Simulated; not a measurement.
# Te_S in SrAl2S4 (Cccm), charge +1, part 2 of 2

One charge state (+1) of a substitutional impurity in SrAl2S4 (Cccm), run in a cell of 56 host atoms with 1 S taken out and 1 Te put in.

Plane-wave PAW DFT, PBEsol; relaxation and single points of a defect supercell at fixed charge in a uniform background.

So far: The starting structure; Relaxing the atoms, PBEsol.

### Step 2. Relaxing the atoms, PBEsol (continued)

Level of this step: plane-wave PAW DFT, PBEsol; relaxation of all atoms of a defect supercell at fixed charge in a uniform background.

The steps of the relaxation:

| step | energy less that of the first step (eV) | largest force component (eV/Å) |
| --- | --- | --- |
| 1 | 0.0000 | 6.3803 |
| 2 | -1.5915 | 0.8858 |
| 3 | -1.8375 | 0.2027 |
| 4 | -1.8551 | 0.4023 |
| 5 | -1.8874 | 0.0453 |
| 6 | -1.8894 | 0.0211 |
| 7 | -1.8883 | 0.0529 |
| 8 | -1.8904 | 0.0047 |

Relaxation step 7 was tried and not accepted.

The atoms that moved most (Å, from the sites as typed, ahead of the random displacement, the mean shift of all atoms taken out):

| atom | dx | dy | dz | length |
| --- | --- | --- | --- | --- |
| Al12 | -0.112 | 0.111 | 0.226 | 0.275 |
| Sr6 | 0.220 | -0.135 | -0.080 | 0.270 |
| Sr8 | -0.205 | 0.093 | -0.025 | 0.226 |
| Te54 | -0.024 | -0.127 | -0.171 | 0.215 |
| Al14 | 0.093 | -0.020 | 0.161 | 0.187 |
| S28 | -0.077 | 0.086 | 0.083 | 0.142 |
| S33 | -0.005 | -0.051 | 0.099 | 0.111 |
| S48 | 0.009 | 0.029 | 0.086 | 0.092 |

The largest force component ends at 0.0047 eV/Å, within the tolerance of 0.02 eV/Å. The energy fell by 1.89 eV, counted from the randomly displaced start.

Neighbours of Te54 at the end:

| atom | distance (Å) |
| --- | --- |
| Al14 | 2.605 |
| Al12 | 2.632 |
| Sr6 | 3.218 |
| Sr8 | 3.347 |
| S52 | 3.398 |
| S49 | 3.406 |
| Al18 | 3.632 |
| Al21 | 3.670 |
| S33 | 3.680 |
| S48 | 3.701 |
| S38 | 3.725 |

### Step 3. Single point on the relaxed structure

Defect states can disperse in a cell of this size, so the energy is taken again at a 2×2×2 shifted mesh, on the relaxed structure. This run also reports how far each state near the gap is spread, and the spin density at the nuclei.

The sampling is now a 2×2×2 shifted mesh.

qp1_M1.point/input.yaml

```yaml
crystal:
  checkpoint: "../qp1_M1.relax.run"
  host: checkpoint
total_charge: 1
basis:
  ecutwfc: 420
  xc_grid: 2
hamiltonian:
  xc: pbesol
kpoints:
  mp_grid: { grid: [2, 2, 2], shift: [0.5, 0.5, 0.5] }
magnetization:
  spin_polarized: true
  initial_magnetization: 1
  spin_locking: { lock_magnetization: hard }
scf:
  occupations: { method: fermi_dirac, width: 0.01 }
  max_iter: 60
output:
  forces: true
  eigenvalues: true
  charged_corrections:
    epsilon: [5.15, 4.65, 4.64]
    static_epsilon: [9.32, 8.46, 7.92]
    defect_position: [0.417431, 0.417431, 0.832569]
  eigenstates: { localisation: true }
  populations: true
  efg: {}
  band_densities: [{ bands: [v1, v1] }, { bands: [c1, c1] }]
  write_density: true
  write_potential: true
  volumetric_format: npy
checkpoint:
  read: "../qp1_M1.relax.run"
  write: "../qp1_M1.point.run"
  compress: false
  write_wavefunctions: false
  write_every: 100000
```

Launch:

```console
dft run input.yaml --threads 4 --pin off --max-ram 7536MiB --backend cpu --events-out ev --progress --plain --runs-dir out
```

Numbers of over 12 decimals in the logs are rounded to 6 here.

What it wrote:

```text
[...]
crystal.checkpoint: the structure is that of <dir>, a `relax` run, at its step 8: its result, under pbesol at a charge of 1 e; 56 atoms read, 0 with a starting moment; crystal.structure_sha256 for this input is
Sr, Te: output.efg is read without spin–orbit coupling, which moves field gradients at and beside such atoms by some per cent and up to a factor of two; PAW files take it under magnetization.noncollinear and magnetization.spin_orbit
[...]
Crystal: 56 atoms, lattice volume = 1277.713 Å³
Basis set: ecut = 420 eV, 24919 PW (Γ), exchange–correlation on 200×162×160 points (8 copies of the dense FFT grid, shifted against one another)
Bands: 221, of which v1, the nominal top of the filled ones, is band 165 counted from 1 (164 counted from 0)
Symmetry: 1 space group operations
[...]
k-points: 4 of 8 (time reversal used)
[...]
Stability of the state it starts from, as read at its close in the collinear treatment: not read negative (Ritz values of 1 − χ₀K, real part plus size of imaginary part, from 1.1 to 2.0, by its mixing steps under no symmetry); [...]
Starting moments: Σ|m| = 1 μB on 56 of 56 sites; this step starts from the density that it was given
[...]
iter 1 solved again at ethr=3.26e-6 eV; its pass at ethr=3.10e-3 eV (dr2=1.07e-2 eV) is discarded
[...]
SCF iter   8: F=-70749.580782 eV  HF=-70749.580782 eV  |F-HF|=3.35e-9  |Δ(HF+E_count)|=   3.78e-8  Δρ=2.70e-7 (↑1.76e-7 ↓2.70e-7)  dr2=6.14e-9  dr2_m=1.36e-10  M=1.000 μB ∫|m|=1.058 μB  ethr=7.66e-12  ⟨swp⟩=8.0  Hψ=10202  notcnv=0
SCF 1 converged in 8 iterations: F = -70749.580782 eV  dr2 = 6.14e-9
[...]
SCF converged after 8 iterations
[...]
Magnetization: 1.0000 μB (165.0000 up, 164.0000 down)
Absolute magnetization: 1.0594 μB (∫|ρ↑−ρ↓|, with the PAW one-centre terms)
[...]
Per-site moments (μB) at R_I (Å): [(0.00251424, 1.249388), (0.000213885, 1.255036), (0.00186556, 1.252610), [... 53 left out ...]
Free energy (F): -70749.580782 eV
[...]
Internal energy: -70749.580699 eV  (E = F + TS)
E sigma→0 (E₀):  -70749.580740 eV
Entropy (-TS):   -0.000083 eV (-0.001 meV/atom)
Fermi energy:    4.670018 (↑ 6.550246, ↓ 4.668107) eV
[...]
--- Forces (eV/Å), atoms counted from 1 ---
  atom   1  Sr     0.00705640    -0.01194873     0.00271499
  atom   2  Sr     0.00737511    -0.00054958    -0.00241564
  [... 3 atoms left out ...]
  atom   6  Sr     0.01803715    -0.00894070     0.00114246
  [... 1 atom left out ...]
  atom   8  Sr     0.00241325    -0.00992317    -0.00134830
  [... 3 atoms left out ...]
  atom  12  Al     0.00303943     0.00680874     0.04935115
  [... 1 atom left out ...]
  atom  14  Al    -0.01025038    -0.05879526     0.06283649
  [... 3 atoms left out ...]
  atom  18  Al    -0.00575079     0.01934767     0.01252240
  [... 14 atoms left out ...]
  atom  33  S      0.00840171     0.00258552    -0.01758648
  [... 14 atoms left out ...]
  atom  48  S      0.02984094     0.01050996     0.01542864
  atom  49  S      0.02836117    -0.02958161     0.03234636
  [... 2 atoms left out ...]
  atom  52  S      0.01755571    -0.02016722     0.00208483
  [... 1 atom left out ...]
  atom  54  Te    -0.03899892     0.05562136    -0.09407957
  [... 2 atoms left out ...]
  max |Σ_I F_I| component: 5.99e-6 eV/Å
--- PAW observables at the nuclei: V_zz in 10²¹ V/m², potentials from the cell's mean, atoms counted from 1 ---
  [... 10 lines on atoms farther from the defect left out ...]
  atom   6  Sr V_zz =    +3.767002   η = 0.0791   by run symmetry: allowed
            electrostatic potential = -5506.516563 V   contact ρ = 400381.055197 e/Å³   contact ρ_s (e/Å³): all electrons -0.024109, valence -0.023678
  [... 2 lines on atoms farther from the defect left out ...]
  atom   8  Sr V_zz =    +3.678905   η = 0.4511   by run symmetry: allowed
[...]
atom  12  Al V_zz =    +2.341044   η = 0.6107   by run symmetry: allowed
[...]
atom  14  Al V_zz =    -1.454826   η = 0.9834   by run symmetry: allowed
[...]
atom  18  Al V_zz =    -1.442597   η = 0.5167   by run symmetry: allowed
[...]
atom  33  S  V_zz =    +2.193941   η = 0.3118   by run symmetry: allowed
[...]
atom  48  S  V_zz =    -6.115452   η = 0.6467   by run symmetry: allowed
[...]
atom  49  S  V_zz =    -5.436557   η = 0.5079   by run symmetry: allowed
[...]
atom  52  S  V_zz =    -5.004493   η = 0.5465   by run symmetry: allowed
[...]
atom  54  Te V_zz =   +38.670709   η = 0.2164   by run symmetry: allowed
[...]
F Makov-Payne    = n/a  (the rows are of the electrons' constant alone; dft place-levels tells what screens the charge)
[...]
--- Band table (eV; the first three rows and the last of 8) ---
[...]
[... further k-points left out ...]
--- Löwdin populations: 56 sites ---
  site symbol       q [e]    m [muB]
     0     Sr      8.3197     0.0007
     1     Sr      8.3167    -0.0002
  [... 3 atoms left out ...]
     5     Sr      8.3277    -0.0001
  [... 1 atom left out ...]
     7     Sr      8.3284     0.0010
  [... 3 atoms left out ...]
    11     Al      2.5355     0.0047
  [... 1 atom left out ...]
    13     Al      2.5297    -0.0063
  [... 3 atoms left out ...]
    17     Al      2.4534    -0.0026
  [... 14 atoms left out ...]
    32      S      6.5117     0.1112
  [... 14 atoms left out ...]
    47      S      6.5009     0.0308
    48      S      6.5607     0.0219
  [... 2 atoms left out ...]
    51      S      6.5685     0.0062
  [... 1 atom left out ...]
    53     Te     16.0965     0.4549
  [... 2 atoms left out ...]
  spilling = 0.011925 (of n_electrons = 329.000000)
--- Band densities, each state counted as filled ---
  window                                       electrons  max residual (eV)  cut levels
  bands: [v1, v1]                    1.000000 + 1.000000             3.1e-4           0
  bands: [c1, c1]                    1.000000 + 1.000000             3.0e-4           0
```

Elapsed: 3.6 min, on 4 threads of Arm Neoverse V1, shared host; peak memory 5.6 GiB; 14 min of CPU time.

Under PBEsol at a 2×2×2 shifted mesh the largest force component on this structure is 0.09 eV/Å.

States next to the filling edge at the first k-point, on the run's own zero (eigenstates.tsv). The participation number counts the atoms that a state is spread over, of 56; bands count from 0.

| spin | band | energy (eV) | occupation | participation | largest share on | share |
| --- | --- | --- | --- | --- | --- | --- |
| down | 158 | 4.249 | 1.00 | 26.3 | S55 | 0.09 |
| down | 159 | 4.367 | 1.00 | 30.0 | S53 | 0.08 |
| down | 160 | 4.452 | 1.00 | 27.7 | Te54 | 0.12 |
| down | 161 | 4.487 | 1.00 | 30.3 | Te54 | 0.06 |
| down | 162 | 4.525 | 1.00 | 30.8 | Te54 | 0.08 |
| down | 163 | 4.589 | 1.00 | 17.1 | Te54 | 0.17 |
| down | 164 | 4.782 | 0.00 | 6.7 | Te54 | 0.35 |
| down | 165 | 8.522 | 0.00 | 34.5 | Sr6 | 0.07 |
| down | 166 | 8.592 | 0.00 | 31.0 | Al12 | 0.08 |
| down | 167 | 8.690 | 0.00 | 49.8 | Sr5 | 0.03 |
| down | 168 | 8.724 | 0.00 | 43.6 | Al18 | 0.06 |
| up | 159 | 4.336 | 1.00 | 25.1 | Te54 | 0.11 |
| up | 160 | 4.392 | 1.00 | 20.2 | Te54 | 0.16 |
| up | 161 | 4.463 | 1.00 | 26.0 | S44 | 0.06 |
| up | 162 | 4.503 | 1.00 | 31.9 | S37 | 0.05 |
| up | 163 | 4.527 | 1.00 | 25.6 | Te54 | 0.12 |
| up | 164 | 4.579 | 1.00 | 18.4 | Te54 | 0.14 |
| up | 165 | 8.504 | 0.00 | 31.8 | Sr6 | 0.07 |
| up | 166 | 8.568 | 0.00 | 31.4 | Al12 | 0.08 |
| up | 167 | 8.683 | 0.00 | 50.0 | Sr5 | 0.03 |
| up | 168 | 8.718 | 0.00 | 43.7 | Al18 | 0.06 |
| up | 169 | 8.781 | 0.00 | 50.2 | Sr1 | 0.04 |

Under PBEsol at the first k-point of a 2×2×2 shifted mesh, the highest filled state is spin down, spread over 17 of 56 atoms, and the lowest empty one, 0.19 eV above it, is spin down, spread over 7 of 56 atoms.

Valence electrons by atom (Löwdin), nearest atoms first, with the excess over far atoms of the same element, which can also hold differences between inequivalent host sites (the log counts sites from 0):

| atom | distance from the centre (Å) | electrons | excess |
| --- | --- | --- | --- |
| Te54 | 0.21 | 16.097 | - |
| Al14 | 2.45 | 2.530 | 0.082 |
| Al12 | 2.51 | 2.535 | 0.088 |
| Sr8 | 3.30 | 8.328 | 0.009 |
| Sr6 | 3.35 | 8.328 | 0.008 |
| S49 | 3.47 | 6.561 | 0.002 |
| S52 | 3.50 | 6.568 | 0.009 |
| S48 | 3.52 | 6.501 | -0.058 |

The largest moments in the atoms' spheres: Te54 0.20, S33 0.06, S31 0.04, S26 0.04, S48 0.02, S32 0.02 μB.

Isotropic hyperfine couplings from the contact spin densities (Fermi contact term with core polarisation, no dipolar part), the largest:

| atom | isotope | distance from the centre (Å) | contact spin density (e/Å³) | A (MHz) |
| --- | --- | --- | --- | --- |
| Te54 | 125Te | 0.21 | -0.138 | 29.0 |
| S26 | 33S | 3.82 | 0.204 | 10.4 |
| Al14 | 27Al | 2.45 | -0.0596 | -10.3 |
| Al12 | 27Al | 2.51 | -0.0390 | -6.7 |
| S49 | 33S | 3.47 | 0.0860 | 4.4 |
| S32 | 33S | 3.86 | 0.0826 | 4.2 |
| S33 | 33S | 3.78 | 0.0712 | 3.6 |
| Al18 | 27Al | 3.81 | -0.0175 | -3.0 |
| Al13 | 27Al | 5.50 | -0.0175 | -3.0 |
| Al19 | 27Al | 5.67 | 0.0165 | 2.9 |

Spin density in the ac plane at fractional y = 0.417, through the centre, with atoms of Sr and Al and S and Te within 0.45 Å of it.

Values in e/Å³, 13 rows by 16 columns, each cell a mean:
```
0.000 0.000 0.001 0.000 0.006 0.049 0.045 0.007 0.000 0.001 0.001 0.000 0.000 0.000 0.000 0.000
0.000 0.000 0.001 0.000 0.000 0.012 0.036 0.023 0.001 0.001 0.000 0.000 0.000 0.000 0.000 0.000
0.000 0.000 0.000 0.000 0.001 0.013 0.028 0.012 0.000 0.000 0.000 0.000 0.000 0.000 0.001 0.000
0.000 0.000 0.000 0.000 0.000 0.005 0.039 0.062 0.021 0.000 0.000 0.000 0.000 0.000 0.000 0.000
0.000 0.000 0.000 0.000 0.000 0.000 0.003 0.013 0.016 0.003 0.000 0.000 0.000 0.000 0.000 0.000
0.000 0.000 0.000 0.000 0.000 0.000 0.000 0.000 0.000 0.000 0.000 0.000 0.000 0.000 0.000 0.000
0.000 0.000 0.000 0.000 0.000 0.000 0.000 0.000 0.001 0.002 0.000 0.000 0.000 0.000 0.000 0.000
0.000 0.000 0.000 0.000 0.000 0.000 0.000 0.000 0.000 0.000 0.001 0.000 0.000 0.002 0.001 0.000
0.000 0.000 0.000 0.000 0.000 0.000 0.000 0.000 0.000 0.000 0.002 0.003 0.000 0.001 0.001 0.002
0.001 0.000 0.000 0.000 0.000 0.000 0.000 0.000 0.000 0.000 0.000 0.001 0.000 0.000 0.000 0.002
0.000 0.000 0.000 0.000 0.000 0.000 0.000 0.000 0.000 0.000 0.000 0.000 0.000 0.000 0.000 0.000
0.000 0.000 0.000 0.000 0.000 0.000 0.000 0.000 0.000 0.000 0.000 0.000 0.000 0.000 0.000 0.000
0.000 0.000 0.000 0.000 0.004 0.009 0.004 0.000 0.000 0.000 0.000 0.000 0.000 0.000 0.000 0.000
```
Columns run along a (14.7 Å), rows up along c (11.9 Å). Atoms in or near the plane, at fractional coordinates: Sr at (0.88, 0.12), Sr at (0.88, 0.63), Al at (0.62, 0.12), Al at (0.64, 0.61), Al at (0.13, 0.13), Al at (0.13, 0.63), S at (0.92, 0.33), S at (0.92, 0.83), S at (0.42, 0.34), Te at (0.41, 0.83).

Electrostatic potential energy in the ac plane at fractional y = 0.417, through the centre, with atoms of Sr and Al and S and Te within 0.45 Å of it. With pseudopotentials it is smooth inside the atoms' cores, unlike the true potential.

Ten even steps from '0' (-31 eV) to '9' (10 eV), each cell a mean:
```
99743689999988889999999877899999999999999
99863368999975446899999876789999998668999
99997668999974697568999998789999997201489
99999989999986599966899999999999998401127
89999999999998669994689999999999999831003
78889999999999975664588999999988788986324
76557899999999998766777778999987544688888
86444589999999999998886545789987400147899
98545457999999999999987445468998610003789
99864446899999999999998645546899862001589
99887667899999999999999875445799987534678
98877888999999999999999988777899999887788
99753589999999999999999877889999999999999
99973358999998767899999986789999998668999
99998668999998400269999998789999997201489
99999988999999611115999999999999998302127
89999999999999961001799999999999999831004
78889999999999998523688999999988888986324
76567899999999999988776678999987545789888
86444689999999999999864446899986300268999
97545458999999999999975565579998500005899
99754447899999999999997555468999751002689
99887667899999999999999865568999987434689
98777888999999999999999888888999999877789
```
Columns run along a (14.7 Å; values clipped at the 3rd and 97th percentile), rows up along c (11.9 Å). Atoms in or near the plane, at fractional coordinates: Sr at (0.88, 0.12), Sr at (0.88, 0.63), Al at (0.62, 0.12), Al at (0.64, 0.61), Al at (0.13, 0.13), Al at (0.13, 0.63), S at (0.92, 0.33), S at (0.92, 0.83), S at (0.42, 0.34), Te at (0.41, 0.83).

Valence density in the ac plane at fractional y = 0.417, through the centre, with atoms of Sr and Al and S and Te within 0.45 Å of it. It is the smooth field of the valence electrons, not physical close to the nuclei.

Values in units of 1e0 e/Å³, 13 rows by 16 columns, each cell a mean:
```
0.2 0.8 0.6 0.1 0.1 0.4 0.3 0.1 0.1 0.5 0.4 0.1 0.1 0.3 0.3 0.1
0.1 0.3 0.5 0.2 0.2 2.1 6.5 0.6 0.1 0.2 0.4 0.1 0.1 0.6 0.9 0.5
0.3 0.1 0.1 0.1 0.1 0.6 7.3 2.8 0.2 0.1 0.1 0.1 0.1 0.2 0.8 0.9
0.4 0.2 0.1 0.0 0.0 0.0 0.3 0.6 0.3 0.1 0.1 0.1 0.4 0.7 0.3 0.5
0.2 0.1 0.2 0.1 0.0 0.0 0.0 0.1 0.2 0.1 0.2 0.1 0.4 2.3 1.2 0.1
0.2 0.3 0.2 0.1 0.0 0.0 0.0 0.0 0.1 0.2 0.1 0.1 0.1 0.7 1.2 0.2
0.2 0.7 0.4 0.1 0.1 0.1 0.1 0.0 0.1 0.4 0.3 0.1 0.1 0.1 0.2 0.1
0.1 0.5 0.7 0.2 0.1 0.5 0.7 0.2 0.1 0.3 0.5 0.1 0.1 0.5 0.7 0.2
0.1 0.1 0.3 0.2 0.1 0.4 0.7 0.8 0.1 0.1 0.2 0.1 0.1 0.4 0.8 0.8
0.4 0.1 0.1 0.0 0.0 0.1 0.5 0.9 0.4 0.1 0.1 0.1 0.2 0.2 0.5 0.9
0.3 0.1 0.2 0.1 0.0 0.0 0.0 0.2 0.3 0.1 0.2 0.1 0.7 1.6 0.4 0.2
0.1 0.1 0.2 0.1 0.0 0.0 0.0 0.0 0.1 0.1 0.2 0.1 0.3 1.9 1.4 0.1
0.2 0.4 0.2 0.1 0.1 0.0 0.0 0.0 0.1 0.3 0.2 0.1 0.1 0.2 0.5 0.1
```
Columns run along a (14.7 Å), rows up along c (11.9 Å). Atoms in or near the plane, at fractional coordinates: Sr at (0.88, 0.12), Sr at (0.88, 0.63), Al at (0.62, 0.12), Al at (0.64, 0.61), Al at (0.13, 0.13), Al at (0.13, 0.63), S at (0.92, 0.33), S at (0.92, 0.83), S at (0.42, 0.34), Te at (0.41, 0.83).

From the caveats of place-levels on the PBEsol run of this state at a 2×2×2 shifted mesh, each cut to its opening words:

- charge +1 (1 μB): it parts from the run at its places by a charge that spreads by about 1.9 Å along one vector (1.6 Å or more is wide), by its potential at epsilon [5.15, 4.65, [...]
- charge +1 (1 μB): a band-filling correction moves a carrier to the host's band edge, which changes its energy by -0.028 eV
- charge +1 (1 μB): its displacements don't fall off away from the defect: farther atoms stand 0.045 Å off the host's places

### Step 4. Results

* charge: +1
* total moment: 1.00 μB, locked in the input
* energy gained in the first finished relaxation of this state as set up: 1.89 eV, from the randomly displaced start
* largest displacement from the ideal sites: 0.28 Å
* neighbours of Te54: Al 2.61, Al 2.63, Sr 3.22, Sr 3.35, S 3.40, S 3.41 Å
* move of Te54 off its site: 0.21 Å
* highest filled state at the first k-point: spin down, spread over 17 of 56 atoms
* lowest empty state at the first k-point: 0.19 eV above it, spin down, spread over 7 of 56 atoms

**Reading.** At charge +1 the cell relaxes by 1.89 eV from its start (a figure that depends in part on that start) in its first finished relaxation; after the last one (PBEsol) atoms stand up to 0.28 Å from the ideal sites; at the first k-point the highest filled state is spread over 17 of 56 atoms and the lowest empty one lies 0.19 eV above it. place-levels (PBEsol) holds charge +1 at 1 μB, and puts (+1/0) at -0.01 eV (with band filling) above the valence top, with a gap of 3.80 eV. The energy fell by 1.890 eV from the randomly displaced start; against the sites as typed, Al12 ends farthest off, by 0.28 Å, once the mean shift is taken out. Against a neutral run at the same places, place-levels reads the difference in charge as wide (1.90 Å where it is widest against the cell, wide from 1.60 Å); the carrier so read can be that of either run. Under PBEsol at a 2×2×2 shifted mesh, the place-levels run that reads this state adds a band-filling term of -0.03 eV, which it does where it finds carriers beyond a band edge of the host. Keep in mind: PBEsol makes the gap too small and tends to spread out bound carriers; spin–orbit coupling, which can matter with heavy atoms, is left out.

[Logs are printed without paths, hosts, clocks, repeated set-up lines and the standing remarks that a program may print on its own settings, such as how far it seeks lower states.]

[Hosts, paths, dates, database ids (printed as entryN), source tags and the programs' standing remarks are cut or masked in the printed files.]

[A defect's name tells the site on which it was built; relaxed atoms can leave that site.]

[For some hosts the program warned that the k-mesh of the response run may be too coarse for force constants and the static dielectric constant; such warnings are not shown here.]
